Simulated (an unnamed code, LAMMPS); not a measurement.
## A ladder of settings on amorphous Hg33S25Se8 (66 atoms)

One fixed geometry of amorphous Hg33S25Se8 (66 atoms) is solved on a ladder of settings. A setting counts as converged where the r.m.s. difference of forces stays under 1 % of the r.m.s. force.

Main program and level: unnamed code; Kohn-Sham DFT, PBE, PAW (set soft_2, large core), plane waves.

**1. The starting structure**

The cell holds 66 atoms: 33 Hg, 25 S and 8 Se. Cell: a = 12.034 Å, b = 12.034 Å, c = 12.034 Å, α = 90.0°, β = 90.0°, γ = 90.0°. 66 atoms (33 Hg, 25 S, 8 Se) placed at random at 7.67 g/cm³, melted at 2500 K for 10 ps at fixed volume with the Stillinger-Weber II-VI potential (Zhou et al., Phys. Rev. B 88, 085309 (2013)). Quenched from 2500 K to 500 K at 100 K/ps and fixed volume, held 5 ps, then minimised at fixed cell.

Limits known from the start: The quench rate of 100 K/ps is many orders above laboratory rates, so the cell is likely richer in defects and strain than a real sample. The network of bonds at the start is that of the classical potential that made the cell, and needn't be the one that DFT or experiment would give. Only the Γ point is sampled, in a cell whose shortest periodic width is 12 Å. Spin–orbit coupling is left out, which matters for the levels of the heavy elements.

**2. The classical run that made the cell**

A classical potential supplies the starting structure, since it reaches far longer times than DFT.

This step: classical MD, Stillinger-Weber II-VI potential (Zhou et al., Phys. Rev. B 88, 085309 (2013)) (LAMMPS 22 Jul 2025 - Update 4).

Input file in.lmp:

```
# melt-quench of Hg33S25Se8
units metal
atom_style atomic
boundary p p p
region box block 0 12.0340 0 12.0340 0 12.0340
create_box 3 box
mass 1 200.5920   # Hg
mass 2 32.0600   # S
mass 3 78.9710   # Se
create_atoms 1 random 33 699039 NULL overlap 2.14 maxtry 2000
create_atoms 2 random 25 699046 NULL overlap 2.14 maxtry 2000
create_atoms 3 random 8 699053 NULL overlap 2.14 maxtry 2000
pair_style sw
pair_coeff * * CdTeZnSeHgS0.sw Hg S Se
neigh_modify delay 0 every 1 check yes
thermo_style custom step time temp pe press density
thermo_modify norm yes
timestep 0.001
thermo 100
min_style cg
minimize 1e-4 1e-4 200 2000
reset_timestep 0
velocity all create 2500 699040 mom yes dist gaussian
fix lim all nve/limit 0.05
fix lan all langevin 2500 2500 0.1 699041 zero yes
thermo 500
run 1000 post no
unfix lim
unfix lan
thermo 1666
fix md all nvt temp 2500 2500 0.1
run 10000 post no
unfix md
thermo 2000
fix md all nvt temp 2500 500 0.1
run 20000 post no
unfix md
thermo 2500
fix md all nvt temp 500 500 0.1
run 5000 post no
unfix md
thermo 100
min_style cg
minimize 0 1e-3 2000 20000
write_dump all custom glass.dump id type xs ys zs modify sort id
```

Launch:

```sh
$ lmp -in in.lmp -log none -nocite
```

Numbers of over 12 decimals in the logs are rounded to 6 here.

What it wrote:

```text
LAMMPS (22 Jul 2025 - Update 4)
Created orthogonal box = (0 0 0) to (12.034 12.034 12.034)
Created 33 atoms
Created 25 atoms
Created 8 atoms
   Step          Time           Temp          PotEng         Press         Density
         0   0              0              0.54188634     415905.29      7.6730171
        54   0.054          0             -1.5691311     -3929.1341      7.6730171
Minimization stats:
  Stopping criterion = energy tolerance
  Energy initial, next-to-last, final =
     0.541886335498442  -1.56900066676213  -1.56913110925386
  Force two-norm initial, final = 83.857476 0.36037248
  Iterations, force evaluations = 54 82
   Step          Time           Temp          PotEng         Press         Density
         0   0              2500          -1.5691311      8944.6757      7.6730171
       500   0.5            2286.926      -1.2787307      30445.269      7.6730171
[... 10 lines left out ...]
[... 1 line left out ...]
   Step          Time           Temp          PotEng         Press         Density
[... 12 lines left out ...]
   Step          Time           Temp          PotEng         Press         Density
[... 3 lines left out ...]
     36000   36             500.31763     -1.6638783      11554.839      7.6730171
   Step          Time           Temp          PotEng         Press         Density
     36000   36             500.31763     -1.6638783      11554.84       7.6730171
     36100   36.1           500.31763     -1.7273348      6293.6187      7.6730171
     36129   36.129         500.31763     -1.7273356      6251.7443      7.6730171
Minimization stats:
  Stopping criterion = force tolerance
  Energy initial, next-to-last, final =
     -1.66387833891311  -1.72733556564959  -1.72733556680293
  Force two-norm initial, final = 7.8282202 0.00099676053
  Iterations, force evaluations = 129 257
```

**3. Plane-wave single point**

The first run fixes the reference, at a cutoff of 420 eV.

Input file input.yaml:

```yaml
crystal:
  lattice:
    - [12.034, 0.0, 0.0]
    - [0.0, 12.034, 0.0]
    - [0.0, 0.0, 12.034]
  atoms:
    - { symbol: Hg, position: [0.06126, 0.62431, 0.53575] }
    - { symbol: Hg, position: [0.7632, 0.20745, 0.11312] }
    - { symbol: Hg, position: [0.05443, 0.87877, 0.68175] }
    - { symbol: Hg, position: [0.03898, 0.07696, 0.27916] }
    - { symbol: Hg, position: [0.50222, 0.70744, 0.11173] }
    - { symbol: Hg, position: [0.70709, 0.18294, 0.47754] }
    - { symbol: Hg, position: [0.03825, 0.42555, 0.77949] }
    - { symbol: Hg, position: [0.33521, 0.23904, 0.9811] }
    - { symbol: Hg, position: [0.37732, 0.0617, 0.38088] }
    - { symbol: Hg, position: [0.02492, 0.40457, 0.12361] }
    - { symbol: Hg, position: [0.49362, 0.76167, 0.5413] }
    - { symbol: Hg, position: [0.3748, 0.63446, 0.35065] }
    - { symbol: Hg, position: [0.05506, 0.14002, 0.91915] }
    - { symbol: Hg, position: [0.67483, 0.9063, 0.2552] }
    - { symbol: Hg, position: [0.41177, 0.46084, 0.64555] }
    - { symbol: Hg, position: [0.46219, 0.35587, 0.20118] }
    - { symbol: Hg, position: [0.60649, 0.39447, 0.95652] }
    - { symbol: Hg, position: [0.31557, 0.98674, 0.06234] }
    - { symbol: Hg, position: [0.88556, 0.87286, 0.97383] }
    - { symbol: Hg, position: [0.60367, 0.08744, 0.87413] }
    - { symbol: Hg, position: [0.33643, 0.76536, 0.78091] }
    - { symbol: Hg, position: [0.77431, 0.894, 0.60648] }
    - { symbol: Hg, position: [0.99782, 0.80218, 0.33969] }
    - { symbol: Hg, position: [0.72773, 0.59081, 0.71235] }
    - { symbol: Hg, position: [0.20989, 0.35393, 0.42927] }
    - { symbol: Hg, position: [0.76128, 0.58547, 0.17656] }
    - { symbol: Hg, position: [0.82472, 0.21669, 0.74376] }
    - { symbol: Hg, position: [0.6185, 0.79682, 0.88125] }
    - { symbol: Hg, position: [0.65474, 0.53733, 0.4477] }
    - { symbol: Hg, position: [0.89932, 0.36816, 0.41917] }
    - { symbol: Hg, position: [0.2745, 0.5154, 0.98404] }
    - { symbol: Hg, position: [0.33089, 0.06562, 0.72505] }
    - { symbol: Hg, position: [0.12751, 0.76644, 0.09887] }
    - { symbol: S, position: [0.1871, 0.68904, 0.90943] }
    - { symbol: S, position: [0.23059, 0.79744, 0.58927] }
    - { symbol: S, position: [0.48487, 0.99824, 0.21222] }
    - { symbol: S, position: [0.02035, 0.63764, 0.74451] }
    - { symbol: S, position: [0.31158, 0.79407, 0.2115] }
    - { symbol: S, position: [0.5946, 0.28942, 0.76456] }
    - { symbol: S, position: [0.82625, 0.42755, 0.81629] }
    - { symbol: S, position: [0.13562, 0.30996, 0.62702] }
    - { symbol: S, position: [0.5542, 0.54199, 0.25396] }
    - { symbol: S, position: [0.72063, 0.78087, 0.08734] }
    - { symbol: S, position: [0.05394, 0.29012, 0.2998] }
    - { symbol: S, position: [0.92863, 0.18478, 0.55654] }
    - { symbol: S, position: [0.13268, 0.34248, 0.95314] }
    - { symbol: S, position: [0.39518, 0.27138, 0.38174] }
    - { symbol: S, position: [0.19487, 0.93669, 0.37922] }
    - { symbol: S, position: [0.57142, 0.35541, 0.52359] }
    - { symbol: S, position: [0.81912, 0.41309, 0.06221] }
    - { symbol: S, position: [0.43172, 0.97002, 0.56164] }
    - { symbol: S, position: [0.3444, 0.2776, 0.76676] }
    - { symbol: S, position: [0.54784, 0.19459, 0.07297] }
    - { symbol: S, position: [0.1186, 0.07614, 0.73003] }
    - { symbol: S, position: [0.26627, 0.54756, 0.51078] }
    - { symbol: S, position: [0.82299, 0.78098, 0.779] }
    - { symbol: S, position: [0.51116, 0.63338, 0.72613] }
    - { symbol: S, position: [0.64556, 0.05613, 0.64083] }
    - { symbol: Se, position: [0.80338, 0.08298, 0.29387] }
    - { symbol: Se, position: [0.83235, 0.08954, 0.93836] }
    - { symbol: Se, position: [0.87886, 0.59823, 0.37687] }
    - { symbol: Se, position: [0.48234, 0.57175, 0.9379] }
    - { symbol: Se, position: [0.08334, 0.98792, 0.08024] }
    - { symbol: Se, position: [0.69011, 0.78268, 0.43987] }
    - { symbol: Se, position: [0.42742, 0.94157, 0.88148] }
    - { symbol: Se, position: [0.95117, 0.96715, 0.50182] }
kpoints:
  mp_grid: { grid: [1, 1, 1] }
hamiltonian:
  xc: pbe
  pseudopotentials: { kind: paw, core: large }
scf:
  occupations: { method: gaussian, width: 0.025 }
output:
  forces: true
  stress: true
  populations: true
  dos:
    method: { smearing: { sigma: 0.08 } }
    de: 0.1
    projected: { site_lists: { Hg: [Hg], S: [S], Se: [Se] } }
  eigenvalues: true
  write_density: true
  write_potential: true
  volumetric_format: npy
  elf: true
```

Launch:

```sh
$ dft run input.yaml --threads 4 --pin off --max-ram 8192MiB --backend cpu --events-out ev --progress --plain --runs-dir out
```

What it wrote:

```text
Engine: dft, aarch64-unknown-linux-gnu
Pseudopotentials: kind: paw
Pseudopotential: Hg, paw, valence charge 12, recommended cutoff 420 eV (normal), Hg.paw#standard-large-core
Pseudopotential: S, paw, valence charge 6, recommended cutoff 420 eV (normal), S.paw
Pseudopotential: Se, paw, valence charge 6, recommended cutoff 420 eV (normal), Se.paw#standard-large-core
[... 5 lines on functional and potentials left out ...]
Crystal: 66 atoms, lattice volume = 1742.730 Å³
Basis set: ecut = 420 eV, 34049 PW (Γ), exchange–correlation on 162×162×162 points (8 copies of the dense FFT grid, shifted against one another)
Bands: 363, of which v1, the nominal top of the filled ones, is band 297 counted from 1 (296 counted from 0)
Symmetry: 1 space group operations
Space group: P1 (ITA 1), of the structure as read, at distance tolerance 1.2e-4 Å
k-points: 1
[... 7 lines on functional and potentials left out ...]
Initial density: superposition of atomic densities (chi_scale 0.1, normalization cell, long waves kept (reshape's long-wave potential 0.35 eV rms))
Initial wavefunctions: pseudopotential atomic-orbital guess
Functional: x = pbe(κ = 0.804, μ = 0.219515), c = pbe(β = 0.066725)
SCF iter   1: F=—  HF=-406459.211409 eV  |F-HF|=—  |Δ(HF+E_count)|=         —  Δρ=2.18e-2  dr2=1.68e1  ethr=3.10e-3  ⟨swp⟩=8.0  Hψ=1728  notcnv=0  defer=21
preconditioner: auto → LDOS  [insulator: Δε(μ)=0.057 eV  Ē_g=8.789 eV  σ=0.025 eV  W_gap=0.90  n_scr=364 (ndim 8)  ℏωp=21.7 eV  f_vac=0.050  D(μ)=24.24/eV (n_scr^D=122)  ε∞_Penn≈7.1  β→1.0]
SCF iter   2: F=—  HF=-406457.407498 eV  |F-HF|=—  |Δ(HF+E_count)|=    1.80e0  Δρ=1.42e-2  dr2=1.12e1  ethr=2.82e-3  ⟨swp⟩=4.0  Hψ=764  notcnv=0  defer=60
SCF iter   3: F=—  HF=-406456.174854 eV  |F-HF|=—  |Δ(HF+E_count)|=    1.23e0  Δρ=4.46e-3  dr2=1.05e0  ethr=1.89e-3  ⟨swp⟩=6.0  Hψ=710  notcnv=0  defer=60
SCF iter   4: F=—  HF=-406456.049307 eV  |F-HF|=—  |Δ(HF+E_count)|=   1.26e-1  Δρ=1.96e-3  dr2=2.11e-1  ethr=1.76e-4  ⟨swp⟩=4.0  Hψ=695  notcnv=0  defer=55
SCF iter   5: F=—  HF=-406456.039305 eV  |F-HF|=—  |Δ(HF+E_count)|=   1.00e-2  Δρ=1.05e-3  dr2=7.01e-2  ethr=3.56e-5  ⟨swp⟩=2.0  Hψ=310  notcnv=0  defer=55
SCF iter   6: F=—  HF=-406456.037154 eV  |F-HF|=—  |Δ(HF+E_count)|=   2.15e-3  Δρ=5.20e-4  dr2=1.27e-2  ethr=1.18e-5  ⟨swp⟩=2.0  Hψ=324  notcnv=0  defer=55
SCF iter   7: F=—  HF=-406456.036044 eV  |F-HF|=—  |Δ(HF+E_count)|=   1.11e-3  Δρ=3.06e-4  dr2=4.64e-3  ethr=2.15e-6  ⟨swp⟩=2.0  Hψ=568  notcnv=0  defer=55
SCF iter   8: F=—  HF=-406456.035592 eV  |F-HF|=—  |Δ(HF+E_count)|=   4.51e-4  Δρ=1.81e-4  dr2=1.95e-3  ethr=7.81e-7  ⟨swp⟩=3.0  Hψ=661  notcnv=0  defer=55
SCF iter   9: F=—  HF=-406456.035412 eV  |F-HF|=—  |Δ(HF+E_count)|=   1.81e-4  Δρ=9.47e-5  dr2=4.95e-4  ethr=3.27e-7  ⟨swp⟩=2.0  Hψ=396  notcnv=0  defer=55
SCF iter  10: F=—  HF=-406456.035330 eV  |F-HF|=—  |Δ(HF+E_count)|=   8.11e-5  Δρ=4.91e-5  dr2=1.30e-4  ethr=8.33e-8  ⟨swp⟩=2.0  Hψ=400  notcnv=0  defer=55
SCF iter  11: F=—  HF=-406456.035318 eV  |F-HF|=—  |Δ(HF+E_count)|=   1.23e-5  Δρ=3.07e-5  dr2=5.26e-5  ethr=2.18e-8  ⟨swp⟩=2.0  Hψ=567  notcnv=0  defer=55
SCF iter  12: F=—  HF=-406456.037872 eV  |F-HF|=—  |Δ(HF+E_count)|=   2.55e-3  Δρ=1.92e-5  dr2=1.95e-5  ethr=8.86e-9  ⟨swp⟩=2.0  Hψ=656  notcnv=0  defer=55
SCF iter  13: F=—  HF=-406456.037869 eV  |F-HF|=—  |Δ(HF+E_count)|=   2.54e-6  Δρ=1.04e-5  dr2=5.92e-6  ethr=3.29e-9  ⟨swp⟩=3.0  Hψ=691  notcnv=0  defer=55
SCF iter  14: F=—  HF=-406456.037869 eV  |F-HF|=—  |Δ(HF+E_count)|=   5.45e-7  Δρ=6.32e-6  dr2=2.27e-6  ethr=9.97e-10  ⟨swp⟩=3.0  Hψ=573  notcnv=0  defer=55
SCF iter  15: F=—  HF=-406456.037868 eV  |F-HF|=—  |Δ(HF+E_count)|=   2.80e-7  Δρ=3.52e-6  dr2=7.92e-7  ethr=3.82e-10  ⟨swp⟩=2.0  Hψ=544  notcnv=0  defer=55
SCF iter  16: F=—  HF=-406456.037868 eV  |F-HF|=—  |Δ(HF+E_count)|=   8.21e-8  Δρ=2.34e-6  dr2=3.18e-7  ethr=1.33e-10  ⟨swp⟩=2.0  Hψ=499  notcnv=0  defer=55
SCF iter  17: F=—  HF=-406456.037868 eV  |F-HF|=—  |Δ(HF+E_count)|=   2.09e-8  Δρ=1.58e-6  dr2=1.36e-7  ethr=5.36e-11  ⟨swp⟩=2.0  Hψ=567  notcnv=0  defer=55
SCF iter  18: F=-406456.037868 eV  HF=-406456.037868 eV  |F-HF|=5.18e-8  |Δ(HF+E_count)|=   1.32e-8  Δρ=1.06e-6  dr2=5.85e-8  ethr=1.68e-11  ⟨swp⟩=19.0  Hψ=3495  notcnv=0
SCF 1 converged in 18 iterations: F = -406456.037868 eV  dr2 = 5.85e-8
  greatest PAW one-centre occupation: 0.942 electrons in one spin orbital (limit 2), on the Hg atom at site 23 (counted from 0), in its partial waves of l = 2
SCF converged after 18 iterations
Free energy (F): -406456.037868 eV
Harris-Foulkes:  -406456.037868 eV  (|F-HF|=5.18e-8)
Internal energy: -406456.001818 eV  (E = F + TS)
E sigma→0 (E₀):  -406456.019843 eV
Entropy (-TS):   -0.036050 eV (-0.546 meV/atom)
Fermi energy:    6.763420 eV
--- Per-component energies (eV) ---
  E_band       = 419.083625
  E_kinetic    = 15033.967971
  E_local      = -33329.903740  (includes V_loc(G=0)·N_el)
  E_nonlocal   = 8720.606932
  E_hartree    = 11581.339736
  E_xc         = -13612.747432
  E_vxc        = -7531.444894  (∫ρ·V_xc dr)
  E_paw        = -357494.941490  (= ΣΔE_a)
  E_vpaw       = -5636.813193  (= ΣTr[D̂ρ^β])
  E_aug_tail   = -0.009895  (compensation charges beyond the density's cutoff)
  E_ewald      = -37354.313900
  E_smearing   = -0.036050  (= −TS)
  E_closure    = 0.000000  (closes the sum)
  Σ components = -406456.037868   (vs F -406456.037868, Δ=0.00e0)
--- Forces (eV/Å), atoms counted from 1 ---
  atom   1  Hg    -0.23109677     0.00175384     0.30370021
  atom   2  Hg     0.07102779     0.24619178     0.66156158
  atom   3  Hg     0.35350849    -0.04923887    -0.10697635
  atom   4  Hg     0.61614971    -0.40953340     0.58513145
  atom   5  Hg    -0.88832907     0.56651720     0.25132401
  atom   6  Hg     0.05407808     0.22442978     0.06662200
  atom   7  Hg    -0.19998432     0.09261297    -0.65115111
  atom   8  Hg     0.31634300    -0.17733715     0.11326676
  atom   9  Hg    -0.42979458    -0.21117136    -0.10401461
  atom  10  Hg    -0.22038252    -0.37872455     0.11628352
  atom  11  Hg    -0.02396696     0.14754293     0.20862418
  atom  12  Hg    -0.41406467     0.29846529     0.14107861
  atom  13  Hg     0.39480234    -0.27579858    -0.41566232
  atom  14  Hg    -0.31104217     0.18939525     0.07823606
[...]
atom  65  Se     0.58829931    -0.21337588     0.27142327
  atom  66  Se     0.19768687     0.00583787    -0.11973978
  max |Σ_I F_I| component: 2.36e-5 eV/Å
--- Stress (GPa, compression-positive) ---
        0.667970       0.107441      -0.147502
        0.107441       0.920839       0.396066
       -0.147502       0.396066       1.799526
  P = ⅓ Tr σ = 1.1294 GPa (11.294 kbar)
--- Band table (eV) ---
  k-point 0: bands = ["-7.2391", "-6.9127", "-6.7947", "-6.6786", [... 347 levels ...], "11.4424", "11.5657", "11.6018", "11.6417", "11.6859", "11.7275", "11.7894", "11.8332", "11.9012", "11.9499", "11.9535", "12.0834"]
--- Löwdin populations: 66 sites ---
  site symbol       q [e]
     0     Hg     11.1128
     1     Hg     10.9842
     2     Hg     10.9949
[...]
65     Se      6.5805
  spilling = 0.010595 (of n_electrons = 594.000000)
```

The job ended after 90 s (4 threads of Arm Neoverse N1, shared host; peak memory 2.1 GiB).

In the SCF lines HF is the Harris–Foulkes energy and dr2 the Hartree energy of the density residual, in eV; the loop may stop once dr2 is under the threshold and the program's other checks hold. Hψ counts applications of the Hamiltonian.

The program notes that potentials were chosen by core size.

Numbers from this run:

```yaml
free_energy: -406456.0379 eV
free_energy_per_atom: -6158.4248 eV/atom
scf_cycles: 18
pressure: 1.129 GPa
r_m_s_force_component: 0.3907 eV/Å
longest_force: 1.125 eV/Å
fermi_energy: 6.763 eV
levels_partly_filled_by_over_2_per_cent: 4
spilling_of_the_projection: 0.0106
```

The r.m.s. force component of 0.39 eV/Å and the pressure of 1.1 GPa set the scale for the differences below.

**4. R2SCAN+rVV10 (small core, 500 eV)**

The model changes to r2SCAN+rVV10: the semilocal functional is swapped along with the treatment of dispersion, so the differences belong to both. Besides, the potentials change from large to small cores and the cutoff goes from 420 to 500 eV.

This step: Kohn-Sham DFT, r2SCAN+rVV10, PAW (set soft_2), plane waves (unnamed code).

input.yaml, the sections that differ from step 3:

```yaml
hamiltonian:
  xc: r2scan
  dispersion: rvv10
output:
  forces: true
  stress: true
  populations: true
  dos:
    method: { smearing: { sigma: 0.08 } }
    de: 0.1
    projected: { site_lists: { Hg: [Hg], S: [S], Se: [Se] } }
  eigenvalues: true
# crystal, kpoints, scf: as in step 3
```

What it wrote:

```text
[...]
Crystal: 66 atoms, lattice volume = 1742.730 Å³
Basis set: ecut = 500 eV, 44059 PW (Γ), exchange–correlation on 400×400×400 points (64 copies of the dense FFT grid, shifted against one another)
Bands: 563, of which v1, the nominal top of the filled ones, is band 469 counted from 1 (468 counted from 0)
Symmetry: 1 space group operations
[...]
k-points: 1
[... 4 lines on functional and potentials left out ...]
rVV10 density: all electrons in the spheres
[...]
SCF iter   1: F=—  HF=-522646.947751 eV  |F-HF|=—  |Δ(HF+E_count)|=         —  Δρ=9.14e-3  dr2=2.86e0  dr2_τ=6.73e-1  ethr=1.77e-3  ⟨swp⟩=6.0  Hψ=1993  notcnv=0  defer=21
[...]
SCF iter  15: F=—  HF=-522646.942254 eV  |F-HF|=—  |Δ(HF+E_count)|=   1.72e-8  Δρ=1.50e-6  dr2=1.15e-7  dr2_τ=2.53e-9  ethr=3.96e-11  ⟨swp⟩=2.0  Hψ=575  notcnv=0  defer=88
SCF iter  16: F=-522646.942254 eV  HF=-522646.942254 eV  |F-HF|=3.40e-8  |Δ(HF+E_count)|=   1.27e-8  Δρ=8.96e-7  dr2=4.04e-8  dr2_τ=6.66e-10  ethr=1.07e-11  ⟨swp⟩=10.0  Hψ=2457  notcnv=0
SCF 1 converged in 16 iterations: F = -522646.942254 eV  dr2 = 4.04e-8
[...]
SCF converged after 16 iterations
Free energy (F): -522646.942254 eV
[...]
Internal energy: -522646.915882 eV  (E = F + TS)
E sigma→0 (E₀):  -522646.929068 eV
Entropy (-TS):   -0.026373 eV (-0.400 meV/atom)
Fermi energy:    8.297623 eV
[...]
Σ components = -522646.942254   (vs F -522646.942254, Δ=0.00e0)
--- Forces (eV/Å), atoms counted from 1 ---
  atom   1  Hg    -0.22845205     0.03509413     0.42079755
  atom   2  Hg     0.04828834     0.21768366     0.68543898
  atom   3  Hg     0.42240994     0.00397798    -0.15864794
  atom   4  Hg     0.66388886    -0.45398700     0.63579313
[...]
atom  66  Se     0.12989198    -0.25328691    -0.03518975
  max |Σ_I F_I| component: 3.46e-5 eV/Å
--- Stress (GPa, compression-positive) ---
       -1.957131       0.172588      -0.050259
        0.172588      -1.695970       0.407915
       -0.050259       0.407915      -0.738341
  P = ⅓ Tr σ = -1.4638 GPa (-14.638 kbar)
--- Band table (eV) ---
[...]
--- Löwdin populations: 66 sites ---
  site symbol       q [e]
     0     Hg     19.0868
     1     Hg     18.9778
     2     Hg     18.9763
[...]
65     Se     16.5711
  spilling = 0.007179 (of n_electrons = 938.000000)
```

The job ended after 8.6 min (4 threads; peak memory 6.3 GiB).

Keys that differ from the reference: hamiltonian.dispersion = "rvv10", hamiltonian.pseudopotentials.core removed, hamiltonian.pseudopotentials.kind removed and hamiltonian.xc = "r2scan".

Forces differ from the reference by 92 meV/Å r.m.s., 24 % of their size; the pressure by -2.6 GPa. It took 8.6 min and 16 cycles; the reference's time can't be set against it, since the two runs asked for unlike analyses.

(Part 1 of 3 ends here.)

[Logs are printed without paths, hosts, clocks, repeated set-up lines and the standing remarks that a program may print on its own settings, such as how far it seeks lower states.]

[Hosts, paths, dates, database ids (printed as entryN), source tags and the programs' standing remarks are cut or masked in the printed files.]
